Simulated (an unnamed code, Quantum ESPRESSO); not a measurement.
# KCaF3 (Pm-3m): zone-centre phonons, part 3 of 3

Which modes does KCaF3 (Pm-3m) have at the zone centre?

Quantum ESPRESSO 7.5; DFT LDA, scalar-relativistic, plane waves, PseudoDojo norm-conserving pseudopotentials.

So far. Step 6 (Modes with the sum rule): The rule moves no optical mode by more than 0.2 cm⁻¹. Step 7 (The LO-TO splitting (1 0 0)): The field moves 3 modes; the highest of them now lies at 557 cm⁻¹, where the highest that moved away lay at 473.

## 8. The same in the unnamed code

A second program on the same cell, potentials, cutoff and meshes tests the implementation of the phonon response, not its convergence. Its field response is summed in its own way. Its k mesh is centred on Γ.

This step: DFT LDA, scalar-relativistic, plane waves, PseudoDojo norm-conserving pseudopotentials (unnamed code).

Contents of input.yaml:

```yaml
crystal:
  lattice:
    - [4.3169284376, 0.0, 0.0]
    - [0.0, 4.3169284376, 0.0]
    - [0.0, 0.0, 4.3169284376]
  atoms:
    - { symbol: K, position: [0.5, 0.5, 0.5] }
    - { symbol: Ca, position: [0.0, 0.0, 0.0] }
    - { symbol: F, position: [0.0, 0.5, 0.0] }
    - { symbol: F, position: [0.0, 0.0, 0.5] }
    - { symbol: F, position: [0.5, 0.0, 0.0] }
kpoints:
  mp_grid: { grid: [4, 4, 4] }
hamiltonian:
  xc: lda
  pseudopotentials: { kind: nc, accuracy: standard }
scf:
  occupations: { method: fixed }
output:
  eigenvalues: true
basis:
  ecutwfc: 1142.878
phonons:
  method: dfpt
  dielectric: true
  rigid_motions: translations
```

The run is started by

```bash
$ dft run input.yaml --threads 4 --pin off --max-ram 8192MiB --backend cpu --events-out ev --progress --plain --runs-dir out
```

What it wrote:

```text
Warning: basis.ecutwfc = 1142.878 eV is below the records' recommended 1142.878222 eV, and the density's cutoff is lower with it unless basis.ecutrho_ratio is high enough to keep the records' density cutoff: compare with a run at a higher cutoff
Engine: dft, x86_64-unknown-linux-gnu
Pseudopotentials: kind: nc
Pseudopotential: K, nc, valence charge 9, recommended cutoff 979.609905 eV (normal), K.nc.paw (PseudoDojo's, or run here from an input of PseudoDojo's; its table is named by hamiltonian.pseudopotentials.accuracy)
Pseudopotential: Ca, nc, valence charge 10, recommended cutoff 979.609905 eV (normal), Ca.nc.paw (PseudoDojo's, or run here from an input of PseudoDojo's; its table is named by hamiltonian.pseudopotentials.accuracy)
Pseudopotential: F, nc, valence charge 7, recommended cutoff 1142.878222 eV (normal), F.nc.paw (PseudoDojo's, or run here from an input of PseudoDojo's; its table is named by hamiltonian.pseudopotentials.accuracy)
Functional definition: SPW92
  exchange = slater_x
  correlation = pw_c
Crystal: 5 atoms, lattice volume = 80.450 Å³
Basis set: ecut = 1142.878 eV, 7075 PW (Γ), exchange–correlation on 96×96×96 points (8 copies of the dense FFT grid, shifted against one another)
Bands: 25, of which v1, the nominal top of the filled ones, is band 20 counted from 1 (19 counted from 0)
Symmetry: 48 space group operations
k-points: 30 of 64 (irreducible under 2 space group operations, time reversal used)
Non-local potential: K, projectors of the file, l = 0: 2, l = 1: 2, l = 2: 2
Non-local potential: Ca, projectors of the file, l = 0: 2, l = 1: 2, l = 2: 2
Non-local potential: F, projectors of the file, l = 0: 2, l = 1: 2, l = 2: 1
Initial density: superposition of atomic densities (chi_scale 0.1, normalization cell, long waves kept (reshape's long-wave potential 0.01 eV rms))
Initial wavefunctions: pseudopotential atomic-orbital guess
Functional: x = slater, c = lda
SCF iter   1: F=—  HF=-3890.140559 eV  |F-HF|=—  |Δ(HF+E_count)|=         —  Δρ=1.76e-1  dr2=2.31e1  ethr=3.10e-3  ⟨swp⟩=10.2  Hψ=5165  notcnv=0  defer=86
preconditioner: auto → Resta (q_TF=auto, 2.428 Å⁻¹)  ε∞=3.5  [insulator: Δε(μ)=3.815 eV  Ē_g=15.720 eV  n_scr=18 (ndim 8)  ℏωp=24.8 eV  f_vac=0.000  ε∞_Penn≈3.5]
SCF iter   2: F=—  HF=-3884.128552 eV  |F-HF|=—  |Δ(HF+E_count)|=    6.01e0  Δρ=6.21e-2  dr2=2.13e0  ethr=3.10e-3  ⟨swp⟩=7.9  Hψ=3211  notcnv=0  defer=59
SCF iter   3: F=—  HF=-3883.476467 eV  |F-HF|=—  |Δ(HF+E_count)|=   6.52e-1  Δρ=1.87e-2  dr2=4.25e-1  ethr=3.10e-3  ⟨swp⟩=3.9  Hψ=1526  notcnv=0  defer=71
SCF iter   4: F=—  HF=-3883.298640 eV  |F-HF|=—  |Δ(HF+E_count)|=   1.78e-1  Δρ=5.70e-3  dr2=4.39e-2  ethr=1.06e-3  ⟨swp⟩=5.4  Hψ=1455  notcnv=0  defer=72
SCF iter   5: F=—  HF=-3883.285474 eV  |F-HF|=—  |Δ(HF+E_count)|=   1.32e-2  Δρ=9.25e-4  dr2=5.85e-4  ethr=1.10e-4  ⟨swp⟩=5.5  Hψ=1591  notcnv=0  defer=86
SCF iter   6: F=—  HF=-3883.285661 eV  |F-HF|=—  |Δ(HF+E_count)|=   1.87e-4  Δρ=2.68e-4  dr2=5.65e-5  ethr=1.46e-6  ⟨swp⟩=3.0  Hψ=1482  notcnv=0  defer=85
SCF iter   7: F=—  HF=-3883.285672 eV  |F-HF|=—  |Δ(HF+E_count)|=   1.05e-5  Δρ=3.46e-5  dr2=1.33e-6  ethr=1.41e-7  ⟨swp⟩=3.0  Hψ=1461  notcnv=0  defer=78
SCF iter   8: F=—  HF=-3883.285905 eV  |F-HF|=—  |Δ(HF+E_count)|=   2.33e-4  Δρ=9.45e-6  dr2=7.91e-8  ethr=3.32e-9  ⟨swp⟩=2.5  Hψ=1272  notcnv=0  defer=75
SCF iter   9: F=—  HF=-3883.285905 eV  |F-HF|=—  |Δ(HF+E_count)|=   6.51e-9  Δρ=1.84e-6  dr2=3.98e-9  ethr=1.98e-10  ⟨swp⟩=2.4  Hψ=1269  notcnv=0  defer=75
SCF iter  10: F=-3883.285905 eV  HF=-3883.285905 eV  |F-HF|=1.50e-11  |Δ(HF+E_count)|=  9.88e-10  Δρ=2.47e-7  dr2=2.43e-11  ethr=1.00e-12  ⟨swp⟩=20.8  Hψ=9222  notcnv=0
SCF 1 converged in 10 iterations: F = -3883.285905 eV  dr2 = 2.43e-11
DFPT response loops at Γ: preconditioner auto → none (the input reference at scf.mixing.eps_inf says where Resta's filter doesn't serve); β = 0.50; Broyden in place of MSR1
── the response to a field inside a basis, on 4×4×4 k-points: an SCF that follows is theirs, and a resumed run solves both again ──
Bands: 21, of which v1, the nominal top of the filled ones, is band 20 counted from 1 (19 counted from 0)
k-points: 4 of 64
Initial density: handed on by an earlier stage of this run
Initial wavefunctions: pseudopotential atomic-orbital guess (no wavefunctions were taken with the density)
Eigensolver: Dense (4 Hₖ)
SCF iter   1: F=—  HF=-3883.273660 eV  |F-HF|=—  |Δ(HF+E_count)|=         —  Δρ=2.42e-4  dr2=3.62e-6  ethr=1.00e-1
preconditioner: auto → Resta (q_TF=auto, 2.428 Å⁻¹)  ε∞=3.2  [insulator: Δε(μ)=7.049 eV  Ē_g=17.325 eV  n_scr=18 (ndim 8)  ℏωp=25.5 eV  f_vac=0.060  ε∞_Penn≈3.2]
SCF iter   2: F=—  HF=-3883.273665 eV  |F-HF|=—  |Δ(HF+E_count)|=   4.80e-6  Δρ=1.25e-4  dr2=1.02e-6  ethr=9.06e-9
SCF iter   3: F=-3883.273667 eV  HF=-3883.273667 eV  |F-HF|=1.93e-8  |Δ(HF+E_count)|=   1.83e-6  Δρ=8.43e-6  dr2=2.55e-8  ethr=2.55e-9
SCF 1 converged in 3 iterations: F = -3883.273667 eV  dr2 = 2.55e-8
DFPT response loops at Γ: mixed as the last ones told, above
SCF converged after 10 iterations
Free energy (F): -3883.285905 eV
Harris-Foulkes:  -3883.285905 eV  (|F-HF|=1.50e-11)
Internal energy: -3883.285905 eV  (E = F + TS)
E sigma→0 (E₀):  -3883.285905 eV
Fermi energy:    1.640768 eV
--- Per-component energies (eV) ---
  E_band       = -333.769616
  E_kinetic    = 1964.796840
  E_local      = -3582.926318  (includes V_loc(G=0)·N_el)
  E_nonlocal   = -19.129414
  E_hartree    = 1079.341071
  E_xc         = -812.429710
  E_vxc        = -855.192837  (∫ρ·V_xc dr)
  E_ewald      = -2512.938374
  E_smearing   = -0.000000  (= −TS)
  E_closure    = -0.000000  (closes the sum)
  Σ components = -3883.285905   (vs F -3883.285905, Δ=0.00e0)
--- Band table (eV; the first three rows and the last of 30) ---
  k-point 0: bands = [... 16 lower, 1.1786, 1.5349, 1.5349, 1.5349, 7.9829, 10.7150, 10.7150, 10.7150, ... 1 higher]
  k-point 1: bands = [... 16 lower, 1.0658, 1.0949, 1.4937, 1.4937, 8.8023, 10.9229, 11.1272, 11.1711, ... 1 higher]
  k-point 2: bands = [... 16 lower, 0.8932, 1.0141, 1.4637, 1.4637, 10.1374, 10.9305, 11.1934, 11.7174, ... 1 higher]
  k-point 29: bands = [... 16 lower, 0.1460, 1.6408, 1.6408, 1.6408, 11.5635, 11.5635, 11.5635, 12.2640, ... 1 higher]
--- Phonons (Γ-DFPT): 4 representative perturbations + reference, on 30 of 64 k-points (Σ response iterations 12) ---
  k mesh reduced under 2 symmetry operations, with k and −k counted as one. Each operation leaves every solved perturbation unchanged. A smaller set is not considered because the run solves the response to a homogeneous field
  ASR residual: 4.483e-4 → 0.000e0 eV/Å²; symmetrization residual: 7.164e-6 eV/Å²
  ASR residual per site (eV/Å²): 2.47e-4 2.61e-4 4.48e-4 4.48e-4 4.48e-4
  Γ frequencies (cm⁻¹): -65.44 -65.44 -65.44 -12.53 -12.53 -12.53 0.00 0.00 0.00 174.16 174.16 174.16 472.59 472.59 472.59
  ε∞ (high-frequency dielectric tensor):
        2.135232     0.000000     0.000000
        0.000000     2.135232     0.000000
        0.000000     0.000000     2.135232
  softest optical mode at Γ: -65.44 cm⁻¹; the repairs (sum rule, projections) moved no ω² at Γ by more than (2.82 cm⁻¹)²
  Born effective charges Z* (e; rows j = field, columns β = displacement):
    site 0:
         1.18596    0.00000   -0.00000
        -0.00000    1.18596    0.00000
         0.00000    0.00000    1.18596
    site 1:
         2.34620    0.00000   -0.00000
        -0.00000    2.34620    0.00000
         0.00000    0.00000    2.34620
    site 2:
        -0.91233   -0.00000    0.00000
        -0.00000   -1.70751    0.00000
         0.00000    0.00000   -0.91233
    site 3:
        -0.91233    0.00000   -0.00000
        -0.00000   -0.91233    0.00000
        -0.00000    0.00000   -1.70751
    site 4:
        -1.70751   -0.00000    0.00000
         0.00000   -0.91233    0.00000
         0.00000    0.00000   -0.91233
  Z* charge neutrality: 4.594e-3 e pre-enforcement
  solved inside a basis spanned on kpoints, on 4×4×4 k-points, its susceptibility summed on 8×8×8: ε∞ is read to err by 3.7e-3, Z* by 1.2e-2 e (field_mesh: kpoints solves on kpoints); Z* is corrected for what the basis lacks
  optical modes at Γ without the LO–TO term, one row a degenerate level:
      ω (cm⁻¹)  modes    IR ((D/Å)²/amu)
        -65.44      3             8.0659
        -12.53      3             0.0000
        174.16      3             2.6993
        472.59      3            17.9170
  optical modes at Γ + LO–TO along q̂ = [1.0000, 0.0000, 0.0000]:
      ω (cm⁻¹)  modes    IR ((D/Å)²/amu)
        -65.44      2             5.3773
        -12.53      3             0.0000
        112.12      1             0.5209
        174.16      2             1.7995
        212.95      1             1.2307
        472.59      2            11.9446
        556.93      1             7.8091
  optical modes at Γ + LO–TO along q̂ = [0.0000, 1.0000, 0.0000]:
      ω (cm⁻¹)  modes    IR ((D/Å)²/amu)
        -65.44      2             5.3773
        -12.53      3             0.0000
        112.12      1             0.5209
        174.16      2             1.7995
        212.95      1             1.2307
        472.59      2            11.9446
        556.93      1             7.8091
  optical modes at Γ + LO–TO along q̂ = [0.0000, 0.0000, 1.0000]:
      ω (cm⁻¹)  modes    IR ((D/Å)²/amu)
        -65.44      2             5.3773
        -12.53      3             0.0000
        112.12      1             0.5209
        174.16      2             1.7995
        212.95      1             1.2307
        472.59      2            11.9446
        556.93      1             7.8091
```

Wall time 14 s (4 threads of AMD EPYC 9R45, shared host); peak memory 1.4 GiB.

Read from the output:

```
sum-rule residual before enforcement             : 4.48e-4 eV/Å²
miss of the charge sum rule                      : 0.004594 e
estimated error of the dielectric tensor         : 0.003733
estimated error of the Born charges              : 0.01195 e
lowest optical zone-centre mode                  : -65.44 cm⁻¹
mean high-frequency dielectric constant          : 2.135
largest Born charge in size (third of the trace) : 2.346 e
highest mode moved by the LO-TO term             : 556.9 cm⁻¹
```

Transverse modes; imaginary modes left out. Infrared lines, with heights relative to the strongest:

| position (cm⁻¹) | label | IR intensity ((D/Å)²/amu), degenerate modes summed, relative |
| --- | --- | --- |
| 174 | T1u | 15 |
| 473 | T1u | 100 |

## 9. Side by side: QE PseudoDojo and the unnamed code, PseudoDojo

Worked out from the results:

```yaml
root_mean_square_difference: 0.34 cm⁻¹
largest_difference: 0.68 cm⁻¹
```

The 12 of 12 modes that differ most. Frequencies side by side:

| q (reciprocal lattice) | mode | QE PseudoDojo (cm⁻¹) | unnamed code, PseudoDojo (cm⁻¹) |
| --- | --- | --- | --- |
| 0 0 0 | 1 | -65.45 | -65.44 |
| 0 0 0 | 2 | -65.45 | -65.44 |
| 0 0 0 | 3 | -65.45 | -65.44 |
| 0 0 0 | 4 | -13.21 | -12.53 |
| 0 0 0 | 5 | -13.21 | -12.53 |
| 0 0 0 | 6 | -13.21 | -12.53 |
| 0 0 0 | 10 | 174.1 | 174.2 |
| 0 0 0 | 11 | 174.1 | 174.2 |
| 0 0 0 | 12 | 174.1 | 174.2 |
| 0 0 0 | 13 | 472.6 | 472.6 |
| 0 0 0 | 14 | 472.6 | 472.6 |
| 0 0 0 | 15 | 472.6 | 472.6 |

The two runs side by side. Further quantities:

| quantity | QE PseudoDojo | unnamed code, PseudoDojo |
| --- | --- | --- |
| mean ε∞ | 2.136 | 2.135 |
| largest Born charge in size (e; the first before, the second after the charge sum rule) | 2.345 | 2.346 |
| summed IR intensity ((D/Å)²/amu) | 28.71 | 28.68 |

At the zone centre the largest difference (acoustic modes at Γ apart) is 0.1 % of the highest mode, but 5 % of the mode at 13i cm⁻¹ on which it sits.

## 10. Results

| Item | Value |
| --- | --- |
| space group after relaxation | Pm-3m |
| volume per atom | 16.1 Å³ |
| gap on the k-mesh | 6.34 eV |
| highest optical zone-centre mode (no LO-TO term) | 472.6 cm⁻¹ |
| lowest optical zone-centre mode | -65.5 cm⁻¹ |
| highest mode moved by the LO-TO term | 557.1 cm⁻¹ |
| mean high-frequency dielectric constant | 2.14 |
| largest Born charge in size (third of the trace) | 2.35 e |
| imaginary optical modes at the zone centre (no q mesh in this session) | yes |
| largest difference from the unnamed code, PseudoDojo | 0.68 cm⁻¹ |

In words: At the LDA level the optical modes of KCaF3 (Pm-3m) at the zone centre (no LO-TO term) run from 65i to 473 cm⁻¹, so the structure is a saddle point, with 6 modes beyond 10i cm⁻¹ there. Along the directions run, the highest mode that the macroscopic field moves lies at 557 cm⁻¹. Of the 12 optical modes, 9 are infrared active alone and 3 are silent. QE PseudoDojo and the unnamed code, PseudoDojo agree to 0.68 cm⁻¹ (0.1 % of the highest mode compared) on all solved modes but the acoustic ones at Γ, without the LO-TO term. Left out of this account: BLYP with PseudoDojo NC, since it is gradient-corrected and no frozen-mode check or second program bears its response out; PBEsol with PseudoDojo NC, since it is gradient-corrected and no frozen-mode check or second program bears its response out; Wu-Cohen GGA with PseudoDojo NC, since it is gradient-corrected and no frozen-mode check or second program bears its response out; optB88-vdW with SPMS NC, since it is gradient-corrected and no frozen-mode check or second program bears its response out. What is said of the levels holds for those shown. These are harmonic frequencies at zero temperature: anharmonic shifts and linewidths and thermal expansion are left out. The structure comes from a database and need not be the phase that is stable at ambient conditions.

[Host names and launcher messages were left out of these logs when they were recorded.]

[Logs are printed without paths, hosts, clocks, repeated set-up lines and the standing remarks that a program may print on its own settings, such as how far it seeks lower states.]

[Hosts, paths, dates, database ids (printed as entryN), source tags and the programs' standing remarks are cut or masked in the printed files.]
